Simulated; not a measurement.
## Preparing BaLiF3 (Pm-3m) as a host crystal

Before any defect goes in: BaLiF3 (Pm-3m) at rest, and how it screens a charge.

Main program and level: unnamed code; plane-wave PAW DFT, PBEsol; relaxation of the host's cell and atoms; PAW set soft_1, in the first sound run; inputs show where later runs differ.

Report form: the programs' logs are mostly left out.

## 1. The starting structure

The structure is cubic, space group Pm-3m (No. 221). Conventional cell: a = 3.989 Å, b = 3.989 Å, c = 3.989 Å, α = 90.00°, β = 90.00°, γ = 90.00°. Nearest to Ba lie 12 F at 2.82 Å. Nearest to Li lie 6 F at 1.99 Å. Nearest to F lie 2 Li at 1.99 Å and 4 Ba at 2.82 Å. Farther neighbours and most contacts between anions are not listed.

## 2. Host cell relaxation

Cell and atoms are relaxed together, until forces and stress fall under their thresholds.

cell/input.yaml reads:

```yaml
crystal:
  lattice:
    - [3.9885816, 0.0, 0.0]
    - [0.0, 3.9885816, 0.0]
    - [0.0, 0.0, 3.9885816]
  atoms:
    - { symbol: Ba, position: [0.0, 0.0, 0.0] }
    - { symbol: Li, position: [0.5, 0.5, 0.5] }
    - { symbol: F, position: [0.0, 0.5, 0.5] }
    - { symbol: F, position: [0.5, 0.5, 0.0] }
    - { symbol: F, position: [0.5, 0.0, 0.5] }
basis:
  ecutwfc: 420
  xc_grid: 2
hamiltonian:
  xc: pbesol
  pseudopotentials: { kind: paw, paw: { folder: soft_1 }, xc_functional: pbe }
kpoints:
  mp_grid: { grid: [7, 7, 7] }
scf:
  occupations: { method: fixed }
  max_iter: 100
relax:
  f_tol: 0.005
  max_steps: 60
  cell: {}
output:
  forces: true
  stress: true
checkpoint:
  write: "../cell.run"
  compress: false
  write_wavefunctions: false
  write_every: 100000
```

Run with:

```sh
$ dft run input.yaml --threads 4 --pin off --max-ram 17899MiB --backend cpu --events-out ev --progress --plain --runs-dir out
```

It took 3.2 s on 4 threads of Intel Xeon Platinum 8559C (Emerald Rapids), shared host; peak memory 0.42 GiB.

Relaxation path:

| step | energy less that of the first step (eV) | largest force component (eV/Å) | pressure (GPa) | volume (Å³) |
| --- | --- | --- | --- | --- |
| 1 | 0.0000 | 0.0000 | -1.68 | 63.45 |
| 2 | -0.0105 | 0.0000 | -0.09 | 62.17 |
| 3 | -0.0107 | 0.0000 | 0.00 | 62.10 |
| 4 | -0.0078 | 0.0000 | -0.10 | 62.10 |
| 5 | -0.0080 | 0.0000 | 0.00 | 62.03 |
| 6* | -0.0078 | 0.0000 | 0.00 | 62.03 |

Relaxation steps marked * repeat the geometry before them on a plane-wave basis chosen anew for their cell, so energy and pressure can jump there. The log counts 2 steps on a newly chosen plane-wave basis, not all of them marked here; energy and pressure can jump at such steps.

Forces are held to the 48 operations that the run works with; a distortion that breaks them can't arise in this run.

```csv
"conventional cell, symmetrised",before,after,change
a (Å),3.989,3.959,-0.8 %
b (Å),3.989,3.959,-0.8 %
c (Å),3.989,3.959,-0.8 %
volume (Å³/atom),12.69,12.41,-2.2 %
```

The relaxed structure:

```xyz
5
Lattice="3.9585 0.0000 0.0000 0.0000 3.9585 0.0000 0.0000 0.0000 3.9585" Properties=species:S:1:pos:R:3 pbc="T T T"
Ba    0.0000    0.0000    0.0000
Li    1.9793    1.9793    1.9793
F     0.0000    1.9793    1.9793
F     1.9793    1.9793    0.0000
F     1.9793    0.0000    1.9793
```

Numbers from this step:

```
pressure : -0.004624 GPa
```

The relaxation ends with a pressure of 0.00 GPa.

## 3. Dielectric tensors of the host

The response to a uniform electric field gives the electronic dielectric tensor.

This step: plane-wave PAW DFPT, PBEsol; dielectric tensors, Born charges and zone-centre modes of the host; PAW set soft_1.

eps/input.yaml reads:

```yaml
crystal:
  lattice:
    - [3.95853372, 0.0, 0.0]
    - [0.0, 3.95853372, 0.0]
    - [0.0, 0.0, 3.95853372]
  atoms:
    - { symbol: Ba, position: [0.0, 0.0, 0.0] }
    - { symbol: Li, position: [0.5, 0.5, 0.5] }
    - { symbol: F, position: [0.0, 0.5, 0.5] }
    - { symbol: F, position: [0.5, 0.5, 0.0] }
    - { symbol: F, position: [0.5, 0.0, 0.5] }
basis:
  ecutwfc: 420
hamiltonian:
  xc: pbesol
  pseudopotentials: { kind: paw, paw: { folder: soft_1 }, xc_functional: pbe }
kpoints:
  mp_grid: { grid: [6, 6, 6] }
scf:
  occupations: { method: fixed }
  max_iter: 100
phonons:
  method: dfpt
  dielectric: true
  rigid_motions: translations
```

Elapsed: 11 s, on 4 threads; peak memory 0.78 GiB.

Electronic dielectric tensor:

```
2.69 0.00 0.00
0.00 2.69 0.00
0.00 0.00 2.69
```

Static dielectric tensor:

```
15.74  0.00  0.00
 0.00 15.74  0.00
 0.00  0.00 15.74
```

The electronic dielectric tensor is isotropic, 2.69. The static dielectric tensor is isotropic, 15.74.

## 4. Defect free supercell relaxed in its symmetry

This cell, the one that will hold the defects, is built from the relaxed host. Symmetry fixes every atom, so this run gives the energy of the symmetric cell at the supercell's k-points, the reference for the test of stability.

This step: plane-wave PAW DFT, PBEsol; relaxation of the defect-free supercell in its symmetry; PAW set soft_1.

System of this step: BaLiF3 (Pm-3m). It takes space group Pm-3m (No. 221, cubic). Conventional cell: a = 3.959 Å, b = 3.959 Å, c = 3.959 Å, α = 90.00°, β = 90.00°, γ = 90.00°. Nearest to Ba lie 12 F at 2.80 Å. Li has 6 F at 1.98 Å nearest. Nearest to F lie 2 Li at 1.98 Å and 4 Ba at 2.80 Å. Farther neighbours and most contacts between anions are not listed.

pristine.symmetric/input.yaml reads:

```yaml
crystal:
  lattice:
    - [7.9170674401, 0.0, 0.0]
    - [0.0, 7.9170674401, 0.0]
    - [0.0, 0.0, 7.9170674401]
  atoms:
    - { symbol: Ba, position: [0.0, 0.0, 0.0] }
    - { symbol: Li, position: [0.25, 0.25, 0.25] }
    - { symbol: F, position: [0.0, 0.25, 0.25] }
    - { symbol: F, position: [0.25, 0.25, 0.0] }
    - { symbol: F, position: [0.25, 0.0, 0.25] }
    - { symbol: Ba, position: [0.0, 0.0, 0.5] }
    - { symbol: Li, position: [0.25, 0.25, 0.75] }
    - { symbol: F, position: [0.0, 0.25, 0.75] }
[... 28 atom lines left out ...]
    - { symbol: Li, position: [0.75, 0.75, 0.75] }
    - { symbol: F, position: [0.5, 0.75, 0.75] }
    - { symbol: F, position: [0.75, 0.75, 0.5] }
    - { symbol: F, position: [0.75, 0.5, 0.75] }
basis:
  ecutwfc: 420
  xc_grid: 2
hamiltonian:
  xc: pbesol
  pseudopotentials: { kind: paw, paw: { folder: soft_1 }, xc_functional: pbe }
kpoints:
  mp_grid: { grid: [1, 1, 1] }
scf:
  occupations: { method: fermi_dirac, width: 0.01 }
  max_iter: 100
  lower_state_search: "off"
output:
  forces: true
relax:
  f_tol: 0.015
  max_steps: 60
  escape_saddle: false
checkpoint:
  write: "../pristine.symmetric.run"
  compress: false
  write_wavefunctions: false
  write_every: 100000
```

Run time: 1.4 s. Hardware: 4 threads; peak memory 0.65 GiB; 4.3 s of CPU time.

The forces vanish from the start, and no atom moves.

## 5. Defect free supercell relaxed from displaced atoms

This step: plane-wave PAW DFT, PBEsol; relaxation of the defect-free supercell from random displacements, a test of the host's stability; PAW set soft_1.

pristine.rattled/input.yaml, as its differences from pristine.symmetric/input.yaml of step 4:

```diff
@@ -62,6 +62,6 @@
   f_tol: 0.015
-  max_steps: 60
-  escape_saddle: false
+  max_steps: 120
+  random_displacement: { amplitude: 0.06, seed: 907 }
 checkpoint:
-  write: "../pristine.symmetric.run"
+  write: "../pristine.rattled.run"
   compress: false
```

It took 4.1 s on 4 threads; peak memory 0.67 GiB.

The steps of the relaxation:

| step | energy less that of the first step (eV) | largest force component (eV/Å) |
| --- | --- | --- |
| 1 | 0.0000 | 0.4689 |
| 2 | 0.2030 | 1.1749 |
| 3 | -0.2944 | 0.0134 |

Relaxation step 2 was tried and not accepted.

The atoms that moved most (Å, from the sites as typed, ahead of the random displacement, the mean shift of all atoms taken out):

| atom | dx | dy | dz | length |
| --- | --- | --- | --- | --- |
| F40 | 0.007 | -0.003 | -0.009 | 0.012 |
| F34 | 0.004 | -0.011 | 0.000 | 0.012 |
| F10 | 0.009 | 0.000 | -0.007 | 0.012 |
| F35 | -0.007 | 0.001 | 0.008 | 0.011 |
| F38 | 0.002 | -0.010 | 0.003 | 0.011 |
| F30 | -0.007 | 0.000 | 0.007 | 0.010 |
| F25 | 0.004 | -0.002 | -0.008 | 0.009 |
| F29 | 0.001 | -0.008 | 0.000 | 0.008 |

The relaxed structure:

```xyz
40
Lattice="7.9171 0.0000 0.0000 0.0000 7.9171 0.0000 0.0000 0.0000 7.9171" Properties=species:S:1:pos:R:3 pbc="T T T"
Ba   -0.0069    0.0088   -0.0060
Li    1.9740    1.9900    1.9711
F    -0.0070    1.9903    1.9739
F     1.9737    1.9813   -0.0067
F     1.9692    0.0082    1.9780
Ba   -0.0024    0.0081    3.9517
Li    1.9730    1.9884    5.9326
F    -0.0050    1.9814    5.9359
F     1.9698    1.9912    3.9507
F     1.9833    0.0080    5.9237
Ba   -0.0049    3.9675   -0.0043
Li    1.9735    5.9481    1.9718
F    -0.0054    5.9395    1.9715
F     1.9727    5.9503   -0.0076
F     1.9793    3.9669    1.9684
Ba   -0.0066    3.9664    3.9509
Li    1.9745    5.9460    5.9295
F    -0.0036    5.9490    5.9301
F     1.9745    5.9410    3.9511
F     1.9679    3.9650    5.9343
Ba    3.9527    0.0088   -0.0077
Li    5.9297    1.9878    1.9709
F     3.9527    1.9850    1.9700
F     5.9309    1.9921   -0.0065
F     5.9366    0.0051    1.9643
Ba    3.9549    0.0084    3.9517
Li    5.9318    1.9895    5.9319
F     3.9528    1.9928    5.9296
F     5.9337    1.9785    3.9511
F     5.9252    0.0076    5.9381
Ba    3.9536    3.9648   -0.0090
Li    5.9330    5.9470    1.9708
F     3.9529    5.9485    1.9735
F     5.9367    5.9345   -0.0070
F     5.9256    3.9674    1.9802
Ba    3.9531    3.9681    3.9514
Li    5.9342    5.9449    5.9302
F     3.9551    5.9356    5.9343
F     5.9348    5.9524    3.9524
F     5.9394    3.9633    5.9215
```

The relaxation ends 7.4 meV an atom lower than the displaced start, with a largest force component of 0.013 eV/Å.

## 6. Host on a dense mesh

This step: plane-wave PAW DFT, PBEsol; single point of the defect-free host, a test of the k-point sampling; PAW set soft_1.

System of this step: BaLiF3 (Pm-3m). The structure is cubic, space group Pm-3m (No. 221). The conventional cell has a = 3.959 Å, b = 3.959 Å, c = 3.959 Å, α = 90.00°, β = 90.00°, γ = 90.00°. Nearest to Ba lie 12 F at 2.80 Å. Li has 6 F at 1.98 Å nearest. Nearest to F lie 2 Li at 1.98 Å and 4 Ba at 2.80 Å. Farther neighbours and most contacts between anions are not listed.

dense/input.yaml reads:

```yaml
crystal:
  lattice:
    - [3.95853372, 0.0, 0.0]
    - [0.0, 3.95853372, 0.0]
    - [0.0, 0.0, 3.95853372]
  atoms:
    - { symbol: Ba, position: [0.0, 0.0, 0.0] }
    - { symbol: Li, position: [0.5, 0.5, 0.5] }
    - { symbol: F, position: [0.0, 0.5, 0.5] }
    - { symbol: F, position: [0.5, 0.5, 0.0] }
    - { symbol: F, position: [0.5, 0.0, 0.5] }
basis:
  ecutwfc: 420
  xc_grid: 2
hamiltonian:
  xc: pbesol
  pseudopotentials: { kind: paw, paw: { folder: soft_1 }, xc_functional: pbe }
kpoints:
  mp_grid: { grid: [7, 7, 7] }
scf:
  occupations: { method: fermi_dirac, width: 0.01 }
  max_iter: 100
  lower_state_search: "off"
checkpoint:
  write: "../dense.run"
  compress: false
  write_wavefunctions: false
  write_every: 100000
```

Wall time 0.49 s (4 threads); peak memory 0.39 GiB; 1.3 s of CPU time.

## 7. Defect free supercell at the zone centre

The supercell is run at the zone centre, to see how far that sampling misses the dense mesh.

System of this step: BaLiF3 (Pm-3m). It takes space group Pm-3m (No. 221, cubic). The conventional cell has a = 3.959 Å, b = 3.959 Å, c = 3.959 Å, α = 90.00°, β = 90.00°, γ = 90.00°. Ba has 12 F at 2.80 Å nearest. Nearest to Li lie 6 F at 1.98 Å. Nearest to F lie 2 Li at 1.98 Å and 4 Ba at 2.80 Å. Farther neighbours and most contacts between anions are not listed.

pristine.sampling_gamma/input.yaml, as its differences from pristine.rattled/input.yaml of step 5:

```diff
@@ -58,10 +58,4 @@
   lower_state_search: "off"
-output:
-  forces: true
-relax:
-  f_tol: 0.015
-  max_steps: 120
-  random_displacement: { amplitude: 0.06, seed: 907 }
 checkpoint:
-  write: "../pristine.rattled.run"
+  write: "../pristine.sampling_gamma.run"
   compress: false
```

It took 1.1 s on 4 threads; peak memory 0.65 GiB; 3.5 s of CPU time.

## 8. Results

```
primitive cell vectors, lengths                                      : 3.959, 3.959, 3.959 Å
electronic dielectric constant                                       : 2.69
static dielectric constant                                           : 15.74
gap on the k-mesh of the response run (PBEsol)                       : 6.62 eV
supercell relaxed in its symmetry less the displaced and relaxed one : -0.001 eV
energy an atom at the zone centre alone less that on the dense mesh  : 0.010 eV
```

**Reading.** Step 5: The energy fell by 0.294 eV from the randomly displaced start; against the sites as typed, F40 ends farthest off, by 0.01 Å, once the mean shift is taken out. The displaced cell ends within 0.01 eV of the symmetric one relaxed in its symmetry, so no lower structure shows in this supercell. The k-mesh can miss the band edges, so this gap is an upper bound at this level. All at zero temperature.

[Logs are printed without paths, hosts, clocks, repeated set-up lines and the standing remarks that a program may print on its own settings, such as how far it seeks lower states.]

[Hosts, paths, dates, database ids (printed as entryN), source tags and the programs' standing remarks are cut or masked in the printed files.]

[Runs of the host that timed out are not shown.]

[For some hosts the program warned that the k-mesh of the response run may be too coarse for force constants and the static dielectric constant; such warnings are not always shown.]
